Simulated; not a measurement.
# Co_Mg in MgF2 (P4_2/mnm), charge 0, part 2 of 2

Wanted: the geometry of Co_Mg at charge 0 in MgF2 (P4_2/mnm), and the states that it brings. We take a cell of 72 host atoms with 1 Mg taken out and 1 Co put in.

Plane-wave PAW DFT, PBEsol; relaxation and single points of a defect supercell.

So far: The structure; Geometry, PBEsol.

## Step 3: Single point

Level of this step: plane-wave PAW DFT, PBEsol; single point of a neutral defect supercell on the structure relaxed with PBEsol; PAW set soft_1.

The relaxed structure is kept and the sampling changed to a 2×2×2 shifted mesh. This run also reports how far each state near the gap is spread, and the spin density at the nuclei.

The sampling is now a 2×2×2 shifted mesh.

q0_M3.point/input.yaml reads:

```yaml
crystal:
  checkpoint: "../q0_M3.relax.run"
  host: checkpoint
basis:
  ecutwfc: 420
  xc_grid: 2
hamiltonian:
  xc: pbesol
  pseudopotentials: { kind: paw, paw: { folder: soft_1 }, xc_functional: pbe }
kpoints:
  mp_grid: { grid: [2, 2, 2], shift: [0.5, 0.5, 0.5] }
magnetization:
  spin_polarized: true
  initial_magnetization: 3
  spin_locking: { lock_magnetization: hard }
scf:
  occupations: { method: fermi_dirac, width: 0.01 }
  max_iter: 100
output:
  forces: true
  eigenvalues: true
  charged_corrections:
    epsilon: [2.03, 2.03, 2.06]
    static_epsilon: [5.73, 5.73, 4.84]
    defect_position: [0.5, 0.5, 0.666667]
  eigenstates: { localisation: true }
  populations: true
  efg: {}
checkpoint:
  read: "../q0_M3.relax.run"
  write: "../q0_M3.point.run"
  compress: false
  write_wavefunctions: false
  write_every: 100000
```

Command:

```sh
> dft run input.yaml --threads 4 --pin off --max-ram 15073MiB --backend cpu --events-out ev --progress --plain --runs-dir out
```

Numbers of over 12 decimals in the logs are rounded to 6 here.

Log:

```text
[...]
crystal.checkpoint: the structure is that of <dir>, a `relax` run, at its step 5: its result, under pbesol at a charge of 0 e; 72 atoms read, 1 with a starting moment; crystal.structure_sha256 for this input is
[...]
Crystal: 72 atoms, lattice volume = 791.292 Å³
Basis set: ecut = 420 eV, 15483 PW (Γ), exchange–correlation on 128×128×128 points (8 copies of the dense FFT grid, shifted against one another)
Bands: 365, of which v1, the nominal top of the filled ones, is band 292 counted from 1 (291 counted from 0)
Symmetry: 1 space group operations
[...]
k-points: 4 of 8 (time reversal used)
[...]
Starting moments: Σ|m| = 3 μB on 1 of 72 sites; this step starts from the density that it was given
[...]
SCF iter   3: F=-87605.903412 eV  HF=-87605.903412 eV  |F-HF|=1.47e-8  |Δ(HF+E_count)|=   1.03e-6  Δρ=2.23e-6 (↑1.18e-6 ↓2.23e-6)  dr2=3.43e-8  dr2_m=5.86e-9  M=3.000 μB ∫|m|=3.055 μB  ethr=1.72e-11  ⟨swp⟩=5.8  Hψ=10940  notcnv=0
SCF 1 converged in 3 iterations: F = -87605.903412 eV  dr2 = 3.43e-8
[...]
SCF converged after 3 iterations
Magnetization: 3.0000 μB (293.0000 up, 290.0000 down)
Absolute magnetization: 3.0507 μB (∫|ρ↑−ρ↓|, with the PAW one-centre terms)
[...]
Per-site moments (μB) at R_I (Å): [(-2.8436078910297716e-6, 0.821004), (3.8727333260499367e-7, 0.820497), (5.918109828198592e-5, 0.822034), [... 69 left out ...]
Free energy (F): -87605.903412 eV
[...]
Internal energy: -87605.903412 eV  (E = F + TS)
E sigma→0 (E₀):  -87605.903412 eV
Fermi energy:    6.190154 (↑ 7.184163, ↓ 6.190154) eV
[...]
--- Forces (eV/Å), atoms counted from 1 ---
  atom   1  Mg    -0.00881230    -0.00704529    -0.00034742
  atom   2  Mg     0.00053542    -0.00033598    -0.00448345
  [... 12 atoms left out ...]
  atom  15  F      0.00171588     0.00099280     0.00089002
  [... 12 atoms left out ...]
  atom  28  F      0.00193179    -0.00198176    -0.00244830
  [... 4 atoms left out ...]
  atom  33  F      0.00007446    -0.00075077     0.00009587
  atom  34  F      0.00383883    -0.00269156     0.00135093
  [... 13 atoms left out ...]
  atom  48  F     -0.00248912     0.00253577    -0.00218680
  [... 5 atoms left out ...]
  atom  54  F     -0.00246747     0.00269475     0.00156288
  [... 1 atom left out ...]
  atom  56  Mg    -0.00003469     0.00065350    -0.00512474
  [... 5 atoms left out ...]
  atom  62  Mg     0.00070953     0.00023455     0.00583014
  [... 5 atoms left out ...]
  atom  68  Co    -0.00009837     0.00063552    -0.00110033
  [... 2 atoms left out ...]
  atom  71  F     -0.00301999    -0.00252073     0.00089406
  [... 1 atom left out ...]
  max |Σ_I F_I| component: 5.27e-6 eV/Å
--- PAW observables at the nuclei: V_zz in 10²¹ V/m², potentials from the cell's mean, atoms counted from 1 ---
  [... 28 lines on atoms farther from the defect left out ...]
  atom  15  F  V_zz =    +5.864094   η = 0.8699   by run symmetry: allowed
            electrostatic potential = -735.383775 V   contact ρ = 3115.205093 e/Å³   contact ρ_s (e/Å³): all electrons +0.442016, valence +0.550085
  [... 24 lines on atoms farther from the defect left out ...]
  atom  28  F  V_zz =    -6.157829   η = 0.6792   by run symmetry: allowed
[...]
atom  33  F  V_zz =    -5.014272   η = 0.3423   by run symmetry: allowed
[...]
atom  34  F  V_zz =    -6.158687   η = 0.6793   by run symmetry: allowed
[...]
atom  48  F  V_zz =    -6.158642   η = 0.6789   by run symmetry: allowed
[...]
atom  54  F  V_zz =    -6.159173   η = 0.6793   by run symmetry: allowed
[...]
atom  56  Mg V_zz =    +0.554675   η = 0.6718   by run symmetry: allowed
[...]
atom  62  Mg V_zz =    +0.556209   η = 0.6692   by run symmetry: allowed
[...]
atom  68  Co V_zz =   -12.375641   η = 0.1335   by run symmetry: allowed
[...]
atom  71  F  V_zz =    +5.861741   η = 0.8702   by run symmetry: allowed
[...]
--- Band table (eV; the first three rows and the last of 8) ---
[...]
[... further k-points left out ...]
--- Löwdin populations: 72 sites ---
  site symbol       q [e]    m [muB]
     0     Mg      8.3442    -0.0000
     1     Mg      8.3441     0.0000
  [... 12 atoms left out ...]
    14      F      7.7174     0.0530
  [... 12 atoms left out ...]
    27      F      7.7244     0.0467
  [... 4 atoms left out ...]
    32      F      7.7765     0.0000
    33      F      7.7244     0.0467
  [... 13 atoms left out ...]
    47      F      7.7244     0.0467
  [... 5 atoms left out ...]
    53      F      7.7244     0.0467
  [... 1 atom left out ...]
    55     Mg      8.3443    -0.0002
  [... 5 atoms left out ...]
    61     Mg      8.3443    -0.0002
  [... 5 atoms left out ...]
    67     Co     15.6677     2.6950
  [... 2 atoms left out ...]
    70      F      7.7174     0.0530
  [... 1 atom left out ...]
  spilling = 0.004255 (of n_electrons = 583.000000)
```

Wall time 95 s (4 threads of Intel Xeon 6975P-C (Granite Rapids), shared host); peak memory 5.4 GiB.

In the SCF lines HF is the Harris–Foulkes energy and dr2 the Hartree energy of the density residual, in eV; the loop may stop once dr2 is under the threshold and the program's other checks hold. Hψ counts applications of the Hamiltonian.

Under PBEsol at a 2×2×2 shifted mesh the largest force component on this structure is 0.01 eV/Å.

From eigenstates.tsv, first k-point; energies on the run's zero. The participation number counts the atoms that a state is spread over, of 72; bands count from 0.

```tsv
spin	band	energy (eV)	occupation	participation	largest share on	share
down	284	1.971	1.00	30.8	F11	0.06
down	285	1.988	1.00	32.3	F39	0.05
down	286	1.990	1.00	42.2	F65	0.04
down	287	2.196	1.00	48.0	F24	0.02
down	288	5.814	1.00	1.2	Co68	0.90
down	289	5.920	1.00	1.3	Co68	0.89
down	290	6.460	0.00	1.2	Co68	0.90
down	291	7.692	0.00	1.4	Co68	0.84
down	292	7.799	0.00	1.4	Co68	0.84
down	293	9.749	0.00	70.3	Co68	0.02
down	294	10.941	0.00	51.7	Co68	0.05
up	287	2.188	1.00	47.5	F24	0.03
up	288	3.180	1.00	1.7	Co68	0.77
up	289	4.200	1.00	1.2	Co68	0.90
up	290	4.339	1.00	1.3	Co68	0.87
up	291	4.607	1.00	1.9	Co68	0.71
up	292	4.652	1.00	1.9	Co68	0.72
up	293	9.717	0.00	68.5	Co68	0.03
up	294	10.867	0.00	45.7	Co68	0.07
up	295	11.005	0.00	56.3	F33	0.03
up	296	11.076	0.00	62.5	F3	0.03
up	297	11.905	0.00	48.3	Co68	0.06
```

Under PBEsol at the first k-point of a 2×2×2 shifted mesh, the highest filled state is spin down, spread over 1 of 72 atoms, and the lowest empty one, 0.54 eV above it, is spin down, spread over 1 of 72 atoms.

Valence electrons by atom (Löwdin), nearest atoms first, with the excess over far atoms of the same element, which can also hold differences between inequivalent host sites (the log counts sites from 0):

```tsv
atom	distance from the centre (Å)	electrons	excess
Co68	0.00	15.668	-
F71	2.00	7.717	-0.059
F15	2.00	7.717	-0.059
F34	2.04	7.724	-0.052
F28	2.04	7.724	-0.052
F54	2.04	7.724	-0.052
F48	2.04	7.724	-0.052
Mg56	3.07	8.344	0.000
```

The largest moments in the atoms' spheres: Co68 2.54, F15 0.05, F71 0.05, F54 0.04, F28 0.04, F48 0.04 μB.

Isotropic hyperfine couplings from the contact spin densities (Fermi contact term with core polarisation, no dipolar part), the largest:

```tsv
atom	isotope	distance from the centre (Å)	contact spin density (e/Å³)	A (MHz)
Co68	59Co	0.00	-3.46	-180.7
F15	19F	2.00	0.442	91.9
F71	19F	2.00	0.442	91.8
F28	19F	2.04	0.416	86.5
F48	19F	2.04	0.416	86.5
F54	19F	2.04	0.416	86.5
F34	19F	2.04	0.416	86.5
F17	19F	4.57	0.0131	2.7
F69	19F	4.57	0.0131	2.7
F21	19F	4.68	0.00444	0.9
```

From the caveats of place-levels on the PBEsol run of this state at a 2×2×2 shifted mesh, each cut to its opening words:

- charge 0 (3 μB): flagged: stability check not made

## Step 4: What came out

| Property | Result |
| --- | --- |
| charge | 0 |
| total moment | 3.00 μB, locked in the input |
| energy gained in the first finished relaxation of this state as set up | 0.92 eV, from the randomly displaced start |
| largest displacement from the ideal sites | 0.04 Å |
| neighbours of Co68 | F 2.00, F 2.00, F 2.04, F 2.04, F 2.04, F 2.04 Å |
| move of Co68 off its site | 0.00 Å |
| highest filled state at the first k-point | spin down, spread over 1 of 72 atoms |
| lowest empty state at the first k-point | 0.54 eV above it, spin down, spread over 1 of 72 atoms |
| largest moment in an atom's sphere | 2.54 μB on Co68 |
| largest contact hyperfine coupling | -181 MHz (59Co, Co68) |

**Reading.** At charge 0 the cell relaxes by 0.92 eV from its start (a figure that depends in part on that start) in its first finished relaxation; after the last one (PBEsol) atoms stand up to 0.04 Å from the ideal sites; at the first k-point the highest filled state is spread over 1 of 72 atoms and the lowest empty one lies 0.54 eV above it. place-levels (PBEsol) holds charge 0 at 3 μB (lowest) and 1 μB (0.71 eV over the lowest), and puts (+1/0) at 2.06 eV and (0/−1) at 6.18 eV above the valence top, with a gap of 6.89 eV. The energy fell by 0.922 eV from the randomly displaced start; against the sites as typed, F34 ends farthest off, by 0.04 Å, once the mean shift is taken out. Limits: PBEsol makes the gap too small and tends to spread out bound carriers.

[Logs are printed without paths, hosts, clocks, repeated set-up lines and the standing remarks that a program may print on its own settings, such as how far it seeks lower states.]

[Hosts, paths, dates, database ids (printed as entryN), source tags and the programs' standing remarks are cut or masked in the printed files.]

[A defect's name tells the site on which it was built; relaxed atoms can leave that site.]

[For some hosts the program warned that the k-mesh of the response run may be too coarse for force constants and the static dielectric constant; such warnings are not shown here.]
